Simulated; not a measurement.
# Charge state −1 of C_O in ThSO (P4/nmm), part 2 of 2

Aim: the structure, spin and electronic states of C_O in ThSO (P4/nmm) with charge −1. The model is a cell of 48 host atoms with 1 O taken out and 1 C put in.

Plane-wave PAW DFT, r2SCAN; relaxation and single points of a defect supercell at fixed charge in a uniform background.

So far: Starting point; Relaxation, r2SCAN.

## Step 3: Levels and charges at this geometry

Level of this step: plane-wave PAW DFT, r2SCAN; single point of a charged defect supercell on the structure relaxed with r2SCAN.

The relaxed structure is kept and the sampling changed to a 2×2×2 shifted mesh. This run also reports how far each state near the gap is spread, and the spin density at the nuclei.

The sampling is now a 2×2×2 shifted mesh.

File qm1_M1.point/input.yaml:

```yaml
crystal:
  checkpoint: "../qm1_M1.relax.run"
  host: checkpoint
total_charge: -1
basis:
  ecutwfc: 500
  xc_grid: 2
hamiltonian:
  xc: r2scan
kpoints:
  mp_grid: { grid: [2, 2, 2], shift: [0.5, 0.5, 0.5] }
magnetization:
  spin_polarized: true
  initial_magnetization: 1
  spin_locking: { lock_magnetization: hard }
scf:
  occupations: { method: fermi_dirac, width: 0.01 }
  max_iter: 80
output:
  forces: true
  eigenvalues: true
  charged_corrections:
    epsilon: [7.75, 7.75, 7.21]
    static_epsilon: [26.59, 26.59, 20.78]
    defect_position: [0.5, 0.5, 0.5]
  eigenstates: { localisation: true }
  populations: true
  efg: {}
checkpoint:
  read: "../qm1_M1.relax.run"
  write: "../qm1_M1.point.run"
  compress: false
  write_wavefunctions: false
  write_every: 100000
```

Run with:

```
$ dft run input.yaml --threads 4 --pin off --max-ram 7536MiB --backend cpu --events-out ev --progress --plain --runs-dir out
```

Numbers of over 12 decimals in the logs are rounded to 6 here.

What it wrote:

```text
[...]
crystal.checkpoint: the structure is that of <dir>, a `relax` run, at its step 8: its result, under r2scan at a charge of -1 e; 48 atoms read, 0 with a starting moment; crystal.structure_sha256 for this input is
Th: projections on atomic orbitals take those of the free atom [Xe 4f14 5d10] 5f0 6s2 6p6 6d2 7s2, of charge +0.00 (hamiltonian.pseudopotentials.projection_atoms); [...]
Th: output.efg is read without spin–orbit coupling, which moves field gradients at and beside such atoms by some per cent and up to a factor of two; PAW files take it under magnetization.noncollinear and magnetization.spin_orbit
[...]
Crystal: 48 atoms, lattice volume = 856.856 Å³
Basis set: ecut = 500 eV, 21777 PW (Γ), exchange–correlation on 120×120×200 points (8 copies of the dense FFT grid, shifted against one another)
Bands: 240, of which v1, the nominal top of the filled ones, is band 192 counted from 1 (191 counted from 0)
Symmetry: 1 space group operations
[...]
k-points: 4 of 8 (time reversal used)
[...]
Stability of the state it starts from, as read at its close in the collinear treatment: not read, because the mixer in use, unlike msr1, does not test its closes by its own steps (another_mixer); its run was given moments
Starting moments: Σ|m| = 1 μB on 48 of 48 sites; this step starts from the density that it was given
[...]
SCF iter  12: F=-235286.940173 eV  HF=-235286.940173 eV  |F-HF|=1.69e-9  |Δ(HF+E_count)|=   1.61e-8  Δρ=6.03e-7 (↑5.10e-7 ↓6.03e-7)  dr2=8.23e-9  dr2_τ=7.29e-11  dr2_m=3.85e-10  M=1.000 μB ∫|m|=1.143 μB  ethr=6.94e-12  ⟨swp⟩=4.0  Hψ=5160  notcnv=0
SCF 1 converged in 12 iterations: F = -235286.940173 eV  dr2 = 8.23e-9
[...]
this state was not tested for a lower state beside it, because the mixer in use, unlike msr1, does not test its closes by its own steps (another_mixer; see scf.mixing.algorithm and scf.lower_state_search)
SCF converged after 12 iterations
Magnetization: 1.0000 μB (192.0000 up, 191.0000 down)
Absolute magnetization: 1.1499 μB (∫|ρ↑−ρ↓|, with the PAW one-centre terms)
[...]
Per-site moments (μB) at R_I (Å): [(-5.118284781296506e-5, 0.982027), (0.000357896, 0.990671), (0.019034, 1.223891), [... 45 left out ...]
Free energy (F): -235286.940173 eV
[...]
Internal energy: -235286.940173 eV  (E = F + TS)
E sigma→0 (E₀):  -235286.940173 eV
Fermi energy:    12.733330 (↑ 13.211866, ↓ 12.733330) eV
[...]
--- Forces (eV/Å), atoms counted from 1 ---
  atom   1  Th     0.01900252     0.00843380    -0.00559822
  atom   2  Th     0.02080004    -0.00319638     0.03801293
  [... 9 atoms left out ...]
  atom  12  O     -0.02743964     0.02537421     0.01615374
  atom  13  Th    -0.08133488    -0.00387673    -0.13193232
  [... 10 atoms left out ...]
  atom  24  O     -0.01578338    -0.02808101     0.02605828
  [... 7 atoms left out ...]
  atom  32  Th    -0.00730019    -0.04031707     0.05551588
  [... 3 atoms left out ...]
  atom  36  O     -0.00446143     0.05628848    -0.03425245
  atom  37  Th    -0.12054923    -0.00656425     0.05081228
  [... 6 atoms left out ...]
  atom  44  Th    -0.01540477     0.01776018     0.04956359
  [... 1 atom left out ...]
  atom  46  S      0.07846801     0.00720491     0.12301067
  atom  47  C      0.05485871     0.00843994    -0.03768487
  atom  48  O     -0.00905098    -0.05374152    -0.03166732
  max |Σ_I F_I| component: 1.36e-3 eV/Å
--- PAW observables at the nuclei: V_zz in 10²¹ V/m², potentials from the cell's mean, atoms counted from 1 ---
  [... 22 lines on atoms farther from the defect left out ...]
  atom  12  O  V_zz =    +0.749627   η = 0.5352   by run symmetry: allowed
            electrostatic potential = -630.347680 V   contact ρ = 2152.339101 e/Å³   contact ρ_s (e/Å³): all electrons +0.014565, valence +0.032909
  atom  13  Th V_zz =   +21.365422   η = 0.2265   by run symmetry: allowed
[...]
atom  24  O  V_zz =    +0.748274   η = 0.5392   by run symmetry: allowed
[...]
atom  32  Th V_zz =    +6.464768   η = 0.7780   by run symmetry: allowed
[...]
atom  36  O  V_zz =    +0.679846   η = 0.3994   by run symmetry: allowed
[...]
atom  37  Th V_zz =    +6.845647   η = 0.8648   by run symmetry: allowed
[...]
atom  44  Th V_zz =    +6.614879   η = 0.8322   by run symmetry: allowed
[...]
atom  46  S  V_zz =    +1.850053   η = 0.6564   by run symmetry: allowed
[...]
atom  47  C  V_zz =    +4.637578   η = 0.1413   by run symmetry: allowed
[...]
atom  48  O  V_zz =    +0.684902   η = 0.4231   by run symmetry: allowed
[...]
F Makov-Payne    = n/a  (the rows are of the electrons' constant alone; dft place-levels tells what screens the charge)
[...]
--- Band table (eV; the first three rows and the last of 8) ---
[...]
[... further k-points left out ...]
--- Löwdin populations: 48 sites ---
  site symbol       q [e]    m [muB]
     0     Th     11.0902    -0.0015
     1     Th     11.0911     0.0008
  [... 9 atoms left out ...]
    11      O      6.5175     0.0098
    12     Th     11.1744     0.1289
  [... 10 atoms left out ...]
    23      O      6.5174     0.0099
  [... 7 atoms left out ...]
    31     Th     11.1657     0.0107
  [... 3 atoms left out ...]
    35      O      6.5257     0.0071
    36     Th     11.1540     0.0332
  [... 6 atoms left out ...]
    43     Th     11.1653     0.0101
  [... 1 atom left out ...]
    45      S      6.3423     0.0757
    46      C      4.4619     0.5592
    47      O      6.5255     0.0070
  spilling = 0.002843 (of n_electrons = 383.000000)
```

It took 5.3 min on 4 threads of Arm Neoverse V1, shared host; peak memory 5.8 GiB.

In the SCF lines HF is the Harris–Foulkes energy and dr2 the Hartree energy of the density residual, in eV; the loop may stop once dr2 is under the threshold and the program's other checks hold. Hψ counts applications of the Hamiltonian.

Under r2SCAN at a 2×2×2 shifted mesh the largest force component on this structure is 0.13 eV/Å, so it isn't at rest in these settings.

From eigenstates.tsv, first k-point; energies on the run's zero. The participation number counts the atoms that a state is spread over, of 48; bands count from 0.

| spin | band | energy (eV) | occupation | participation | largest share on | share |
| --- | --- | --- | --- | --- | --- | --- |
| down | 185 | 11.401 | 1.00 | 23.3 | S22 | 0.09 |
| down | 186 | 11.491 | 1.00 | 26.7 | S33 | 0.07 |
| down | 187 | 11.579 | 1.00 | 24.6 | S16 | 0.09 |
| down | 188 | 11.646 | 1.00 | 27.1 | S16 | 0.06 |
| down | 189 | 12.228 | 1.00 | 5.8 | C47 | 0.39 |
| down | 190 | 12.368 | 1.00 | 5.6 | C47 | 0.40 |
| down | 191 | 13.096 | 0.00 | 4.4 | C47 | 0.45 |
| down | 192 | 14.184 | 0.00 | 26.5 | Th7 | 0.06 |
| down | 193 | 14.550 | 0.00 | 33.6 | Th14 | 0.04 |
| down | 194 | 14.942 | 0.00 | 29.4 | Th43 | 0.05 |
| down | 195 | 15.200 | 0.00 | 13.7 | Th2 | 0.10 |
| up | 186 | 11.425 | 1.00 | 24.3 | S33 | 0.08 |
| up | 187 | 11.543 | 1.00 | 25.2 | C47 | 0.08 |
| up | 188 | 11.578 | 1.00 | 25.4 | S16 | 0.08 |
| up | 189 | 11.907 | 1.00 | 12.7 | C47 | 0.22 |
| up | 190 | 12.120 | 1.00 | 6.7 | C47 | 0.36 |
| up | 191 | 12.244 | 1.00 | 6.2 | C47 | 0.38 |
| up | 192 | 14.179 | 0.00 | 27.0 | Th7 | 0.06 |
| up | 193 | 14.541 | 0.00 | 33.6 | Th1 | 0.04 |
| up | 194 | 14.933 | 0.00 | 29.4 | Th43 | 0.05 |
| up | 195 | 15.198 | 0.00 | 13.7 | Th2 | 0.10 |
| up | 196 | 15.203 | 0.00 | 13.5 | Th43 | 0.11 |

Under r2SCAN at the first k-point of a 2×2×2 shifted mesh, the highest filled state is spin down, spread over 6 of 48 atoms, and the lowest empty one, 0.73 eV above it, is spin down, spread over 4 of 48 atoms.

Löwdin populations of the atoms near the centre, and their excess over far atoms of the same element, which can also hold differences between inequivalent host sites (the log counts sites from 0):

```
atom  distance from the centre (Å)  electrons  excess
 C47                          0.03      4.462       -
Th13                          2.30     11.174   0.084
Th44                          2.42     11.165   0.075
Th37                          2.42     11.154   0.064
Th32                          2.42     11.166   0.075
 O24                          2.84      6.517  -0.013
 O12                          2.85      6.517  -0.013
 O48                          2.87      6.525  -0.005
```

The largest moments in the atoms' spheres: C47 0.48, S46 0.07, Th13 0.06, S3 0.02, S15 0.02, Th37 0.02 μB.

Isotropic hyperfine couplings from the contact spin densities (Fermi contact term with core polarisation, no dipolar part), the largest:

```csv
atom,isotope,distance from the centre (Å),contact spin density (e/Å³),A (MHz)
Th13,229Th,2.30,12.1,258.2
Th37,229Th,2.42,2.67,57.0
C47,13C,0.03,0.298,49.7
S46,33S,3.10,0.294,15.0
Th44,229Th,2.42,-0.683,-14.6
Th32,229Th,2.42,-0.657,-14.0
Th43,229Th,5.77,0.328,7.0
S3,33S,5.08,0.102,5.2
S15,33S,5.08,0.102,5.2
Th25,229Th,4.65,0.194,4.1
```

From the caveats of place-levels on the r2SCAN run of this state at a 2×2×2 shifted mesh, each cut to its opening words:

- charge −1 (1 μB): it parts from the run at its places by a charge that spreads by about 1.5 Å along one vector (1.4 Å or more is wide), by the spins about the atoms, where the [...]
- charge −1 (1 μB): its alignment with the host at atomic sites is doubtful: the mean over the far sites moves by +0.0555 eV from their farther parts to their nearer, more than [...]
- charge −1 (1 μB): the host's ions (past the first shell or, of a walk that freed a part, those that it held) aren't shown at rest: they stand up to 0.077 Å off their sites, 0.89 [...]
- charge −1 (1 μB): its displacements don't fall off away from the defect: farther atoms stand 0.033 Å off the host's places
- charge −1 (1 μB): flagged: stability check not made

## Step 4: Outcome

```yaml
charge: −1
total_moment: 1.00 μB, locked in the input
energy_gained_in_the_first_finished_relaxation_of_this_state_as_set_up: 0.68 eV, from the randomly displaced start
largest_displacement_from_the_ideal_sites: 0.10 Å
neighbours_of_c47: Th 2.33, Th 2.41, Th 2.41, Th 2.42, O 2.86, O 2.86, O 2.86, O 2.86 Å
correction_by_place_levels_image_charge_and_alignment_r2scan: 0.07 eV
move_of_c47_off_its_site: 0.03 Å
highest_filled_state_at_the_first_k_point: spin down, spread over 6 of 48 atoms
lowest_empty_state_at_the_first_k_point: 0.73 eV above it, spin down, spread over 4 of 48 atoms
largest_moment_in_an_atom_s_sphere: 0.48 μB on C47
largest_contact_hyperfine_coupling: 258 MHz (229Th, Th13)
```

In words: At charge −1 the cell relaxes by 0.68 eV from its start (a figure that depends in part on that start) in its first finished relaxation; after the last one (r2SCAN) atoms stand up to 0.10 Å from the ideal sites; at the first k-point the highest filled state is spread over 6 of 48 atoms and the lowest empty one lies 0.73 eV above it. place-levels (r2SCAN) holds charge −1 at 1 μB, and puts (0/−1) at 0.77 eV and (−1/−2) at 0.91 eV above the valence top, with a gap of 1.51 eV. The energy fell by 0.676 eV from the randomly displaced start; against the sites as typed, Th13 ends farthest off, by 0.10 Å, once the mean shift is taken out. Against a neutral run at the same places, place-levels reads the difference in charge as wide (1.46 Å where it is widest against the cell, wide from 1.38 Å); the carrier so read can be that of either run. What this leaves open: the images are only 8.0 Å apart; r2SCAN makes the gap too small and tends to spread out bound carriers; spin–orbit coupling, which can matter with heavy atoms, is left out; force components of up to 0.13 eV/Å remain in a run at the final settings.

[Logs are printed without paths, hosts, clocks, repeated set-up lines and the standing remarks that a program may print on its own settings, such as how far it seeks lower states.]

[Hosts, paths, dates, database ids (printed as entryN), source tags and the programs' standing remarks are cut or masked in the printed files.]

[A defect's name tells the site on which it was built; relaxed atoms can leave that site.]

[For some hosts the program warned that the k-mesh of the response run may be too coarse for force constants and the static dielectric constant; such warnings are not shown here.]
